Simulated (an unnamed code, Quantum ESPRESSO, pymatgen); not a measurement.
# CuAsS (Lautite): a ladder of relaxations against experiment, part 2 of 2

A determination of CuAsS (Lautite) (doi:10.1107/S1600536808004492, 2008; from the Crystallography Open Database) has the symmetry Pnma by its coordinates and, in the standard setting, a = 11.3470 Å, b = 3.7533 Å, c = 5.4530 Å, at 298 K. Of 1 other database entry left by a screen for date, conditions and known doubts (one for each paper, copies merged, outliers from papers on other subjects dropped), 1 agrees within 0.3 % on the edges; its volume differs by +0.1 %. The paper may order the axes otherwise. The database also has entries of this formula in Pna2_1, which weren't examined. The calculations give a static lattice, without the thermal and zero-point expansion that the measured cell holds, so a cell somewhat smaller than measured can be the better one. How near does each level of theory come, and at what cost?

Plane-wave DFT relaxations.

So far, conv a (Å): step 2 (PBEsol, the base run) 11.3; step 3 (PBEsol+U) 11.3.

**4. r2SCAN**

Level of this step: DFT, r2SCAN, plane waves, PAW files of the set soft_1, scalar-relativistic, ferromagnetic start, cell and ions relaxed at zero pressure, no thermal or zero-point expansion; PAW set soft_1 (unnamed code).

The meta-GGA r2SCAN adds the kinetic-energy density and is more flexible than a GGA; it wants a higher cutoff. The cutoff is 500 eV.

input.yaml

```yaml
crystal:
  lattice:
    - [11.347, 0.0, 0.0]
    - [0.0, 3.7533, 0.0]
    - [0.0, 0.0, 5.453]
  atoms:
    - { symbol: Cu, position: [0.17454, 0.25, 0.06264], spin: 0.6 }
    - { symbol: Cu, position: [0.32546, 0.75, 0.56264], spin: 0.6 }
    - { symbol: Cu, position: [0.67454, 0.25, 0.43736], spin: 0.6 }
    - { symbol: Cu, position: [0.82546, 0.75, 0.93736], spin: 0.6 }
    - { symbol: As, position: [0.01373, 0.25, 0.35177] }
    - { symbol: As, position: [0.48627, 0.75, 0.85177] }
    - { symbol: As, position: [0.51373, 0.25, 0.14823] }
    - { symbol: As, position: [0.98627, 0.75, 0.64823] }
    - { symbol: S, position: [0.16576, 0.75, 0.8196] }
    - { symbol: S, position: [0.33424, 0.25, 0.3196] }
    - { symbol: S, position: [0.66576, 0.75, 0.6804] }
    - { symbol: S, position: [0.83424, 0.25, 0.1804] }
magnetization:
  spin_polarized: true
kpoints:
  mp_grid: { grid: [3, 7, 5] }
scf:
  occupations: { method: fermi_dirac, width: 0.05 }
hamiltonian:
  xc: r2scan
  pseudopotentials: { kind: paw, paw: { folder: soft_1 } }
relax:
  f_tol: 0.01
  max_steps: 60
  cell: { stress_tol: 0.02 }
output:
  forces: true
  stress: true
```

Launch:

```console
> dft run input.yaml --threads 4 --pin off --max-ram 8192MiB --backend cpu --events-out ev --progress --plain --runs-dir out
```

Numbers of over 12 decimals in the logs are rounded to 6 here.

The log of the run:

```text
[...]
Crystal: 12 atoms, lattice volume = 232.236 Å³
Basis set: ecut = 500 eV, 5855 PW (Γ), exchange–correlation on 360×120×160 points (64 copies of the dense FFT grid, shifted against one another)
Bands: 98, of which v1, the nominal top of the filled ones, is band 80 counted from 1 (79 counted from 0)
Symmetry: 8 space group operations
[...]
- { symbol: As, position: [0.486508, 0.75, 0.848898] }
    - { symbol: As, position: [0.513492, 0.250000, 0.151102] }
    - { symbol: As, position: [0.986508, 0.75, 0.651102] }
    - { symbol: S, position: [0.168150, 0.75, 0.827047] }
    - { symbol: S, position: [0.331850, 0.250000, 0.327047] }
    - { symbol: S, position: [0.668150, 0.75, 0.672953] }
    - { symbol: S, position: [0.831850, 0.250000, 0.172953] }
[key lines of the parts left out:]
SCF converged after 9 iterations
Magnetization: -0.0000 μB (80.0000 up, 80.0000 down)
Free energy (F): -49609.504103 eV
Fermi energy:    9.350319 eV
P = ⅓ Tr σ = 0.0009 GPa (0.009 kbar)
```

It took 4.8 min on 4 threads of Arm Neoverse V1, shared host; peak memory 1.9 GiB.

The PAW files were generated with PBE; the program regenerates their frozen core for this functional.

Conventional cell: a = 11.3402 Å (-0.06 %), b = 3.7718 Å (+0.49 %), c = 5.4040 Å (-0.90 %); volume 19.262 Å³ an atom; the starting moments died out.

r2SCAN: volume error -0.5 %, against -2.5 % for PBEsol; the edges move by 0.96 % at most.

**5. LDA**

The local density approximation comes next; it usually gives cells that are too small.

input.yaml, as its differences from that of step 4:

```diff
@@ -25,4 +25,4 @@
 hamiltonian:
-  xc: r2scan
-  pseudopotentials: { kind: paw, paw: { folder: soft_1 } }
+  xc: lda
+  pseudopotentials: { kind: paw, paw: { folder: soft_1 }, xc_functional: pbe }
 relax:
```

The log of the run:

```text
[...]
Crystal: 12 atoms, lattice volume = 232.236 Å³
Basis set: ecut = 420 eV, 4511 PW (Γ)
Bands: 98, of which v1, the nominal top of the filled ones, is band 80 counted from 1 (79 counted from 0)
Symmetry: 8 space group operations
[...]
k-points: 24 of 105
[...]
Starting moments: Σ|m| = 2.4 μB on 4 of 12 sites
[...]
- { symbol: As, position: [0.485044, 0.75, 0.847424] }
    - { symbol: As, position: [0.514956, 0.250000, 0.152576] }
    - { symbol: As, position: [0.985044, 0.75, 0.652576] }
    - { symbol: S, position: [0.170031, 0.75, 0.831035] }
    - { symbol: S, position: [0.329969, 0.250000, 0.331035] }
    - { symbol: S, position: [0.670031, 0.75, 0.668965] }
    - { symbol: S, position: [0.829969, 0.250000, 0.168965] }
[key lines of the parts left out:]
SCF converged after 8 iterations
Magnetization: -0.0000 μB (80.0000 up, 80.0000 down)
Free energy (F): -48798.007577 eV
Fermi energy:    9.846954 eV
P = ⅓ Tr σ = -0.0014 GPa (-0.014 kbar)
```

Elapsed: 2.4 min, on 4 threads; peak memory 1.2 GiB; 9.5 min of CPU time.

Conventional cell: a = 11.1526 Å (-1.71 %), b = 3.7185 Å (-0.93 %), c = 5.2919 Å (-2.95 %); volume 18.289 Å³ an atom; the starting moments died out.

LDA: volume error -5.5 %, against -2.5 % for PBEsol; the edges move by 1.13 % at most.

**6. All runs together**

```csv
run,Δa (%),Δb (%),Δc (%),ΔV (%),largest atom shift from the start (Å),wall time
PBEsol,-0.79,+0.08,-1.84,-2.5,0.066,2.2 min
PBEsol+U (Cu 4 eV),-0.69,+0.36,-0.98,-1.3,0.039,3.4 min
r2SCAN,-0.06,+0.49,-0.90,-0.5,0.049,4.8 min
LDA,-1.71,-0.93,-2.95,-5.5,0.077,2.4 min
```

Shifts are changes of fractional coordinates times the final cell. The unnamed code times are on 4 threads of Arm Neoverse V1, shared host.

**7. What came out**

```yaml
measured_volume: 19.353 Å³ an atom
range_over_the_levels_shown_base_settings: -5.5 to -0.5 %
a_r2scan: 11.3402 Å (measured 11.3470 Å)
b_r2scan: 3.7718 Å (measured 3.7533 Å)
c_r2scan: 5.4040 Å (measured 5.4530 Å)
```

**Reading.** Among the levels shown here at base settings, nearest the measured volume is r2SCAN (-0.5 %) and furthest LDA (-5.5 %). Thermal and zero-point motion add to the measured volume, from a few tenths of a percent in stiff or open networks to a few percent in soft salts, soft metals and crystals of the lightest elements, and a static lattice lacks it, so the fair target lies somewhat below the measured value, by an amount that wasn't calculated. The order among levels that lie close together is therefore not settled, and convergence was looked at for the base level at most. PBEsol adds 3.0 points of volume to LDA, and both lie below the measurement. The error isn't isotropic: the best volume hides -0.9 % on c and +0.5 % on b. The U moves the volume by +1.2 points and leaves the state without moments; what a given U does depends on the projectors. No denser mesh or higher cutoff was run at the base level, so convergence in that isn't shown. The runs end metallic in PBEsol and LDA and with a gap in PBEsol+U (Cu 4 eV) and r2SCAN, so part of the spread is a change of electronic state. Among the unnamed-code levels shown, wall times run from 2.2 min (PBEsol) to 4.8 min (r2SCAN); they depend on the number of relaxation steps and on a shared host as well as on the functional. The series held 3 more runs that this account leaves out, of which 2 didn't finish. A further level at base settings is among them, so «nearest», «furthest» and the ranges hold for the levels shown alone.

[Logs are printed without paths, hosts, clocks, repeated set-up lines and the standing remarks that a program may print on its own settings, such as how far it seeks lower states.]

[Hosts, paths, dates, database ids (printed as entryN), source tags and the programs' standing remarks are cut or masked in the printed files.]

[Quantum ESPRESSO's closing line is left out.]

[This study's Quantum ESPRESSO runs used version 7.5.]
